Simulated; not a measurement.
# V_O in GaBO3 (R-3c): charge-transition levels and formation energies

Charge states of V_O in GaBO3 (R-3c), set against the band edges. Model: a cell of 80 host atoms with 1 O taken out.

Main program and level: unnamed code; place-levels on PBEsol runs: charge-transition levels and formation energies with image-charge correction and potential alignment at the atomic sites.

### 1. The starting structure

The cell holds 79 atoms: 16 Ga, 16 B and 47 O. Cell: a = 10.832 Å, b = 10.832 Å, c = 10.832 Å, α = 50.1°, β = 50.1°, γ = 50.1°. It derives from GaBO3 (space group R-3c). Nearest the centre at fractional (0.625, 0.474, 0.276): B62 at 1.38 Å, Ga41 at 1.99 Å, Ga71 at 1.99 Å, O25 at 2.39 Å, O76 at 2.39 Å, O67 at 2.75 Å, O28 at 2.75 Å, O15 at 2.78 Å.

Coordinates:

```xyz
79
Lattice="4.5849 2.6471 9.4498 -4.5849 2.6471 9.4498 0.0000 -5.2942 9.4498" Properties=species:S:1:pos:R:3 pbc="T T T"
Ga    0.0000    0.0000    7.0874
Ga    0.0000    0.0000    0.0000
B     0.0000    0.0000    3.5437
B     0.0000    0.0000   10.6311
O     0.9120    1.3235    8.2686
O    -1.6022    0.1281    8.2686
O     0.6902   -1.4516    8.2686
O     1.6022   -0.1281    5.9062
O    -0.6902    1.4516    5.9062
O    -0.9120   -1.3235    5.9062
Ga    0.0000   -2.6471   11.8123
Ga    0.0000   -2.6471    4.7249
B     0.0000   -2.6471    8.2686
B     0.0000   -2.6471   15.3560
O     0.9120   -1.3235   12.9935
O    -1.6022   -2.5190   12.9935
O     0.6902   -4.0987   12.9935
O     1.6022   -2.7752   10.6311
O    -0.6902   -1.1955   10.6311
O    -0.9120   -3.9706   10.6311
Ga   -2.2925    1.3235   11.8123
Ga   -2.2925    1.3235    4.7249
B    -2.2925    1.3235    8.2686
B    -2.2925    1.3235   15.3560
O    -1.3804    2.6471   12.9935
O    -3.8947    1.4516   12.9935
O    -1.6022   -0.1281   12.9935
O    -0.6902    1.1955   10.6311
O    -2.9827    2.7752   10.6311
O    -3.2045    0.0000   10.6311
Ga   -2.2925   -1.3235   16.5372
Ga   -2.2925   -1.3235    9.4498
B    -2.2925   -1.3235   12.9935
B    -2.2925   -1.3235   20.0809
O    -1.3804    0.0000   17.7185
O    -3.8947   -1.1955   17.7185
O    -1.6022   -2.7752   17.7185
O    -0.6902   -1.4516   15.3560
O    -2.9827    0.1281   15.3560
O    -3.2045   -2.6471   15.3560
Ga    2.2925    1.3235   11.8123
Ga    2.2925    1.3235    4.7249
B     2.2925    1.3235    8.2686
B     2.2925    1.3235   15.3560
O     3.2045    2.6471   12.9935
O     2.9827   -0.1281   12.9935
O     3.8947    1.1955   10.6311
O     1.6022    2.7752   10.6311
O     1.3804    0.0000   10.6311
Ga    2.2925   -1.3235   16.5372
Ga    2.2925   -1.3235    9.4498
B     2.2925   -1.3235   12.9935
B     2.2925   -1.3235   20.0809
O     3.2045    0.0000   17.7185
O     0.6902   -1.1955   17.7185
O     2.9827   -2.7752   17.7185
O     3.8947   -1.4516   15.3560
O     1.6022    0.1281   15.3560
O     1.3804   -2.6471   15.3560
Ga    0.0000    2.6471   16.5372
Ga    0.0000    2.6471    9.4498
B     0.0000    2.6471   12.9935
B     0.0000    2.6471   20.0809
O     0.9120    3.9706   17.7185
O    -1.6022    2.7752   17.7185
O     0.6902    1.1955   17.7185
O     1.6022    2.5190   15.3560
O    -0.6902    4.0987   15.3560
O    -0.9120    1.3235   15.3560
Ga    0.0000    0.0000   21.2622
Ga    0.0000    0.0000   14.1748
B     0.0000    0.0000   17.7185
B     0.0000    0.0000   24.8058
O     0.9120    1.3235   22.4434
O    -1.6022    0.1281   22.4434
O     0.6902   -1.4516   22.4434
O     1.6022   -0.1281   20.0809
O    -0.6902    1.4516   20.0809
O    -0.9120   -1.3235   20.0809
```

Screening for the image-charge correction: ε∞ = (3.90, 3.90, 3.48), ε0 = (10.39, 10.39, 11.08), from a response run on this crystal (DFPT, PBEsol) at that run's own cell.

The cell's shortest repeat is 9.2 Å.

### 2. Charge states

Levels follow from differences of total energies between charge states, each relaxed by itself.

Each atom starts 0.05 Å or so off its site in a random direction: a symmetric start keeps its symmetry, and would miss off-centre moves and Jahn–Teller distortions. Forces are taken at one point at (¼, ¼, ¼). The cell holds 1 electron more than the neutral one, with a uniform background that keeps it neutral on the whole. The electron count is odd, so at least one spin is unpaired; this run locks the moment at 1 μB.

The sampling was tested on the host first: at the k-points planned (1x1x1 shifted 0.25 0.25 0.25) its energy lies 0.011 eV an atom from the dense-mesh value, under the bound of 0.02 eV set for this test; that bounds the host's error, not the defect's.

One state's input; the others differ in charge, spin, start and seed, and in occupations where the table says so.

qm1_M1.relax/input.yaml reads:

```yaml
crystal:
  lattice:
    - [2.29245231, 1.32354796, 4.72492267]
    - [-2.29245231, 1.32354796, 4.72492267]
    - [0.0, -2.64709591, 4.72492267]
  atoms:
    - { symbol: Ga, position: [0.5, 0.5, 0.5] }
    - { symbol: Ga, position: [0.0, 0.0, 0.0] }
    - { symbol: B, position: [0.25, 0.25, 0.25] }
    - { symbol: B, position: [0.75, 0.75, 0.75] }
    - { symbol: O, position: [0.94892307, 0.55107693, 0.25] }
    - { symbol: O, position: [0.25, 0.94892307, 0.55107693] }
    - { symbol: O, position: [0.55107693, 0.25, 0.94892307] }
    - { symbol: O, position: [0.75, 0.05107693, 0.44892307] }
    - { symbol: O, position: [0.44892307, 0.75, 0.05107693] }
    - { symbol: O, position: [0.05107693, 0.44892307, 0.75] }
  supercell: [2, 2, 2]
  defects: [{ vacancy: 45 }]
total_charge: -1
basis:
  ecutwfc: 420
  xc_grid: 2
hamiltonian:
  xc: pbesol
kpoints:
  mp_grid: { grid: [1, 1, 1], shift: [0.25, 0.25, 0.25] }
magnetization:
  spin_polarized: true
  initial_magnetization: 1
  spin_locking: { lock_magnetization: hard }
scf:
  occupations: { method: fixed }
  max_iter: 100
output:
  forces: true
  charged_corrections: { epsilon: [3.9, 3.9, 3.48], static_epsilon: [10.39, 10.39, 11.08] }
relax:
  f_tol: 0.02
  max_steps: 80
  random_displacement: { amplitude: 0.05, seed: 7164 }
checkpoint:
  write: "../qm1_M1.relax.run"
  compress: false
  write_wavefunctions: true
  write_every: 100000
```

Launch:

```console
$ dft run input.yaml --threads 4 --pin off --max-ram 7536MiB --backend cpu --events-out ev --progress --plain --runs-dir out
```

Defect states can disperse in a cell of this size, so the energy is taken again at a 2×2×2 shifted mesh, on the relaxed structure.

The run of this state that the levels use, under PBEsol:

qm1_M1.point/input.yaml reads:

```yaml
crystal:
  checkpoint: "../qm1_M1.relax.run"
  host: checkpoint
total_charge: -1
basis:
  ecutwfc: 420
  xc_grid: 2
hamiltonian:
  xc: pbesol
kpoints:
  mp_grid: { grid: [2, 2, 2], shift: [0.5, 0.5, 0.5] }
magnetization:
  spin_polarized: true
  initial_magnetization: 1
  spin_locking: { lock_magnetization: hard }
scf:
  occupations: { method: fermi_dirac, width: 0.01 }
  max_iter: 100
output:
  forces: true
  eigenvalues: true
  charged_corrections:
    epsilon: [3.9, 3.9, 3.48]
    static_epsilon: [10.39, 10.39, 11.08]
    defect_position: [0.625, 0.474462, 0.275538]
  eigenstates: { localisation: true }
  populations: true
  efg: {}
checkpoint:
  read: "../qm1_M1.relax.run"
  write: "../qm1_M1.point.run"
  compress: false
  write_wavefunctions: false
  write_every: 100000
```

Relaxations under PBEsol at one point at (¼, ¼, ¼); times on 4 threads of Intel Xeon Platinum 8259CL at 2.50GHz (Skylake/Cascade Lake), shared host:

```tsv
charge	moment (μB)	occupations	outcome	steps	largest displacement against the far atoms (Å)	time
−1	1	fixed	converged	18	0.38	8.5 min
0	0	fixed	converged	22	0.33	4.6 min
+1	1	fixed	converged	6	0.15	2.8 min
+2	0	fixed	converged	25	1.09	5.4 min
```

Single points under PBEsol at a 2×2×2 shifted mesh; times on 4 threads of Intel Xeon Platinum 8259CL at 2.50GHz (Skylake/Cascade Lake), shared host:

```tsv
charge	moment (μB)	occupations	outcome	time
−1	1	fermi-dirac	converged	3.3 min
0	0	fermi-dirac	converged	86 s
+1	1	fermi-dirac	converged	3.4 min
+2	0	fermi-dirac	converged	1.8 min
```

Distances (Å) from the ideal centre to the nearest atoms after relaxation with PBEsol:

```tsv
charge	moment (μB)	1.	2.	3.	4.	5.	6.
−1	1	B 1.20	Ga 1.63	Ga 1.91	O 2.21	O 2.34	O 2.72
0	0	B 1.29	Ga 1.67	Ga 2.08	O 2.23	O 2.38	O 2.69
+1	1	B 1.51	Ga 2.14	Ga 2.14	O 2.38	O 2.38	O 2.65
+2	0	Ga 2.25	Ga 2.27	B 2.32	O 2.41	O 2.49	O 2.59
```

### 3. place-levels, PBEsol

A charged cell interacts with its images and the background, and its potential has another zero than the host's. place-levels removes the first by a point-charge model, screened by the static dielectric constant since the ions have relaxed around the charge, and the second by comparing potentials at atoms far from the defect.

The host is a run of the defect-free crystal in the same cutoffs, grids and k-points, so that basis and sampling errors cancel in part in the differences. Its band edges come from a run of the primitive cell that searches the zone for them. Chemical potentials are energies per atom of O (O2 molecule), run with the same functional and cutoff.

levels.point.yaml reads:

```yaml
host:
  run: host.point.run
  levels_from: { run: edges.point.run }
states: [qm1_M1.point.run, q0.point.run, qp1_M1.point.run, qp2.point.run]
geometry_from:
  qm1_M1.point.run: qm1_M1.relax.run
  q0.point.run: q0.relax.run
  qp1_M1.point.run: qp1_M1.relax.run
  qp2.point.run: qp2.relax.run
  host.point.run: host.relax.run
chemical_potentials:
  O:
    energy: -558.282649
    dataset: "<sha256 of the dataset>"
epsilon: [3.9, 3.9, 3.48]
static_epsilon: [10.39, 10.39, 11.08]
vertical:
  - { from: qm1_M1.point.run, to: qm1_M1.point_neutral.run }
  - { from: qp1_M1.point.run, to: qp1_M1.point_neutral.run }
  - { from: qp2.point.run, to: qp2.point_neutral.run }
```

Launch:

```console
$ dft place-levels levels.point.yaml -- --threads 4 --pin off --max-ram 7536MiB
```

Numbers of over 12 decimals in the logs are rounded to 6 here.

What it wrote:

```text
[... repeated set-up lines and file paths are left out, and long positions are rounded to six places ...]
(+2/+1) 3.002 eV above the valence edge, 1.164 eV under the conduction edge; not on the lower envelope
(+1/0) 1.940 eV above the valence edge, 2.226 eV under the conduction edge; not on the lower envelope
(0/-1) 4.237 eV above the valence edge, in the conduction band
(+2/0) 2.471 eV above the valence edge, 1.695 eV under the conduction edge: charges between them are lowest nowhere
formation energy of charge +2: +1.073 eV with the Fermi level at the valence edge
formation energy of charge +1: +4.075 eV with the Fermi level at the valence edge
formation energy of charge 0: +6.014 eV with the Fermi level at the valence edge
formation energy of charge -1: +10.251 eV with the Fermi level at the valence edge
vertical -1 to 0: no energy, since no alignment is typed
  the change from vertical[0].from (qm1_M1.point.run) to vertical[0].to (qm1_M1.point_neutral.run): by its potential at epsilon [3.9, 3.9, 3.48] it stands at 0.592 0.481 0.357, with an rms radius of about 2.2 Å (1.1 1.2 1.5 Å across the planes of the cell's [...]
vertical +1 to 0: no energy, since no alignment is typed
  the change from vertical[1].from (qp1_M1.point.run) to vertical[1].to (qp1_M1.point_neutral.run): by its potential at epsilon [3.9, 3.9, 3.48] it stands at 0.625 0.477 0.273, with an rms radius of about 2.1 Å (1.0 1.3 1.3 Å across the planes of the cell's [...]
vertical +2 to 0: no energy, since no alignment is typed
  the change from vertical[2].from (qp2.point.run) to vertical[2].to (qp2.point_neutral.run): by its potential at epsilon [3.9, 3.9, 3.48] it stands at 0.629 0.423 0.354, with an rms radius of about 3.4 Å (1.8 2.1 1.9 Å across the planes of the cell's [...]
  edges by pbesol of host.levels_from (edges.point.run), its mesh sampled to repeats of 32.09 Å (the valence edge +0.043 eV and the conduction edge -0.057 eV from those of the host's own run), gap 4.166 eV; the host is sampled to repeats of 18.34 Å
  the defect's cells are sampled to repeats of 18.34 Å, like sampling
  charge +2: -88763.4139 eV with its correction of +0.431 eV, at epsilon [10.39, 10.39, 11.08], aligned at sites: -0.2250 eV, mean over 35 atomic sites at or beyond 4.58 Å from the host's site at [0.6250, 0.4744, 0.2756] by the defect at [0.6250, 0.4745, [...]
  charge +1: -88752.8016 eV with its correction of +0.039 eV, at epsilon [10.39, 10.39, 11.08], aligned at sites: -0.1811 eV, mean over 35 atomic sites at or beyond 4.58 Å from the host's site at [0.6250, 0.4744, 0.2756] by the defect at [0.6250, 0.4745, [...]
  charge 0: +0.000 eV for its dipole among its images, +0.044 omitted
  charge -1: -88731.4042 eV with its correction of +0.315 eV, at epsilon [10.39, 10.39, 11.08], aligned at sites: -0.0947 eV, mean over 35 atomic sites at or beyond 4.58 Å from the host's site at [0.6250, 0.4744, 0.2756] by the defect at [0.6250, 0.4745, [...]
  of states[3] (qp2.point.run): it parts from the run at its places by a charge that spreads by about 2.1 Å along one vector (1.3 Å or more is wide), by its potential at epsilon [3.9, 3.9, 3.48], taken for that of held ions (one typed too small widens it), [...]
  of states[2] (qp1_M1.point.run): the far atoms show a dipole or second moment of the defect's charge, for which the correction takes or leaves out 0.081 eV: further moments aren't read, and the relaxed atoms' own pattern can pass for one, so compare a [...]
  of states[1] (q0.point.run): its displacements don't fall off away from the defect: farther atoms stand 0.029 Å off the host's places. [...]
  of states[0] (qm1_M1.point.run): it parts from the run at its places by a charge that spreads by about 1.5 Å along one vector (1.3 Å or more is wide), by its potential at epsilon [3.9, 3.9, 3.48], taken for that of held ions (one typed too small widens it), [...]
  of vertical[0].from (qm1_M1.point.run): its displacements don't fall off away from the defect: farther atoms stand 0.024 Å off the host's places. [...]
  of vertical[0].to (qm1_M1.point_neutral.run): its displacements don't fall off away from the defect: farther atoms stand 0.024 Å off the host's places. [...]
  of vertical[1].from (qp1_M1.point.run): its displacements don't fall off away from the defect: farther atoms stand 0.028 Å off the host's places. [...]
  of vertical[1].to (qp1_M1.point_neutral.run): its displacements don't fall off away from the defect: farther atoms stand 0.028 Å off the host's places. [...]
  of vertical[2].from (qp2.point.run): its displacements don't fall off away from the defect: farther atoms stand 0.058 Å off the host's places. [...]
  vertical[2].to (qp2.point_neutral.run): levels filled in part (TS 0.007 eV): its energy is of no whole electron's
  of vertical[2].to (qp2.point_neutral.run): its displacements don't fall off away from the defect: farther atoms stand 0.058 Å off the host's places. [...]
```

Run time: 0.88 s. Hardware: 4 threads of Intel Xeon Platinum 8259CL at 2.50GHz (Skylake/Cascade Lake), shared host.

Levels between the charges placed, in eV above the valence top:

```tsv
	gap (eV)	(+2/+1)	(+1/0)	(0/−1)
PBEsol	4.17	3.00	1.94	4.24
```

Corrections by state:

```tsv
charge	moment (μB)	image terms and alignment (eV)	band filling (eV)	ε used	over the lowest of its charge, as the program ranks them, band filling apart (eV)
+2	0.0	0.431	-	principal values (10.39, 10.39, 11.08)	0.000
+1	1.0	0.039	-	principal values (10.39, 10.39, 11.08)	0.000
0	0.0	0.000	-	-	0.000
−1	1.0	0.315	-	principal values (10.39, 10.39, 11.08)	0.000
```

The charged structures listed were also run neutral, and place-levels reads from each pair, by the potential or the spins, how wide the charge is by which they differ; that can be the carrier of either run.

```tsv
charge	rms radius (Å)	spread where it is widest against the cell (Å)	wide from (Å)	reading
+2	3.4	2.12	1.32	wide
+1	2.1	1.32	1.32	narrow
−1	2.2	1.47	1.32	wide
```

The neutral runs of these pairs need not share the spin of the lowest neutral state, and very wide values only mean spread over the cell.

From the program's caveats on the states, each cut to its opening words:

- charge +2: it parts from the run at its places by a charge that spreads by about 2.1 Å along one vector (1.3 Å or more is wide), by its potential at epsilon [3.9, 3.9, [...]
- charge +2: the far atoms show a dipole or second moment of the defect's charge, for which the correction takes or leaves out 0.227 eV: further moments aren't read, and [...]
- charge +2: its displacements don't fall off away from the defect: farther atoms stand 0.058 Å off the host's places
- charge +1 (1 μB): the far atoms show a dipole or second moment of the defect's charge, for which the correction takes or leaves out 0.081 eV: further moments aren't read, and [...]
- charge +1 (1 μB): its displacements don't fall off away from the defect: farther atoms stand 0.028 Å off the host's places
- charge 0: its displacements don't fall off away from the defect: farther atoms stand 0.029 Å off the host's places
- charge −1 (1 μB): it parts from the run at its places by a charge that spreads by about 1.5 Å along one vector (1.3 Å or more is wide), by its potential at epsilon [3.9, 3.9, [...]
- charge −1 (1 μB): the far atoms show a dipole or second moment of the defect's charge, for which the correction takes or leaves out 0.214 eV: further moments aren't read, and [...]
- charge −1 (1 μB): its displacements don't fall off away from the defect: farther atoms stand 0.024 Å off the host's places

Chemical potentials of the elements' reference phases, run alike. Formation energy by charge state (elemental references; gap 4.17 eV):

```tsv
charge	at valence top (eV)	at conduction bottom (eV)	correction included (eV)
+2	1.07	9.40	0.43
+1	4.07	8.24	0.04
0	6.01	6.01	0.00
−1	10.25	6.09	0.32
```

| Fermi level (eV) | lowest formation energy (eV) |
| --- | --- |
| 0.00 | 1.07 |
| 0.38 | 1.83 |
| 0.76 | 2.59 |
| 1.14 | 3.34 |
| 1.51 | 4.10 |
| 1.89 | 4.86 |
| 2.27 | 5.62 |
| 2.65 | 6.01 |
| 3.03 | 6.01 |
| 3.41 | 6.01 |
| 3.79 | 6.01 |
| 4.17 | 6.01 |

### 4. Effect of the sampling

The relaxations' own energies give the levels at their sampling, for comparison.

levels.relax_mesh.yaml reads:

```yaml
host:
  run: host.relax.run
  levels_from: { run: edges.relax.run }
states: [qm1_M1.relax.run, q0.relax.run, qp1_M1.relax.run, qp2.relax.run]
chemical_potentials:
  O:
    energy: -558.282649
    dataset: "<sha256 of the dataset>"
```

Launch:

```console
$ dft place-levels levels.relax_mesh.yaml -- --threads 4 --pin off --max-ram 7536MiB
```

What it wrote:

```text
[...]
(0/-1) 4.251 eV above the valence edge, in the conduction band
[...]
formation energy of charge +2: +0.997 eV with the Fermi level at the valence edge
formation energy of charge +1: +3.929 eV with the Fermi level at the valence edge
formation energy of charge 0: +5.774 eV with the Fermi level at the valence edge
formation energy of charge -1: +10.026 eV with the Fermi level at the valence edge
  edges by pbesol of host.levels_from (edges.relax.run), its mesh sampled to repeats of 32.09 Å (the valence edge +0.028 eV and the conduction edge -0.061 eV from those of the host's own run), gap 4.166 eV; the host is sampled to repeats of 9.17 Å
[... the lines on each state left out ...]
```

It took 0.35 s on 4 threads.

Levels between neighbouring charges, in eV above the valence top:

```tsv
	gap (eV)	(+2/+1)	(+1/0)	(0/−1)
one point at (¼, ¼, ¼)	4.17	2.93	1.85	4.25
a 2×2×2 shifted mesh	4.17	3.00	1.94	4.24
```

Going from one point at (¼, ¼, ¼) to a 2×2×2 shifted mesh moves the levels that carry no band-filling term by up to 0.09 eV and formation energies against the elements by up to 0.24 eV.

### 5. Summary of results

* gap of the host: 4.17 eV (PBEsol)
* level (plus 2/plus 1): 3.00 eV above the valence top, not a change between lowest states
* level (plus 1/0): 1.94 eV above the valence top, not a change between lowest states
* level (0/minus 1): 4.24 eV above the valence top, past the conduction bottom
* level (plus 2/0): 2.47 eV above the valence top
* lowest of the charges placed, just above the valence top (0.02 eV): +2
* lowest of the charges placed, just below the conduction bottom (0.02 eV): 0
* lowest formation energy at mid-gap of the charges run, elemental references: 5.24 eV

What this shows: Of the charges placed (−1, 0, +1 and +2), the lowest changes at 2.47 eV (+2/0) above the valence top, in a gap of 4.17 eV. (+2/0) passes over charge +1, which lies 0.53 eV above the two there; a lower structure or spin state of it, if missed, would change that. (0/−1) lies 0.07 eV from a band edge, less than the doubt on such levels. Charges above +2 were not placed, so these runs say nothing of levels that involve them. States placed: +2 at 0 μB; +1 at 1 μB; 0 at 0 μB; −1 at 1 μB. Other spin states or structures, where not listed, weren't placed. Going from one point at (¼, ¼, ¼) to a 2×2×2 shifted mesh moves the levels that carry no band-filling term by up to 0.09 eV and formation energies against the elements by up to 0.24 eV. Keep in mind: PBEsol makes the gap too small and tends to spread out bound carriers; where a gas molecule sets a chemical potential or the host's formation energy, its binding is uncorrected; force components of up to 0.26 eV/Å remain in a run at the final settings.

[Logs are printed without paths, hosts, clocks, repeated set-up lines and the standing remarks that a program may print on its own settings, such as how far it seeks lower states.]

[Hosts, paths, dates, database ids (printed as entryN), source tags and the programs' standing remarks are cut or masked in the printed files.]

[Where a table of states has a column of steps, it counts the stored structures, which are thinned; the runs took as many ionic steps or more.]

[A defect's name tells the site on which it was built; relaxed atoms can leave that site.]

[For some hosts the program warned that the k-mesh of the response run may be too coarse for force constants and the static dielectric constant; such warnings are not shown here.]
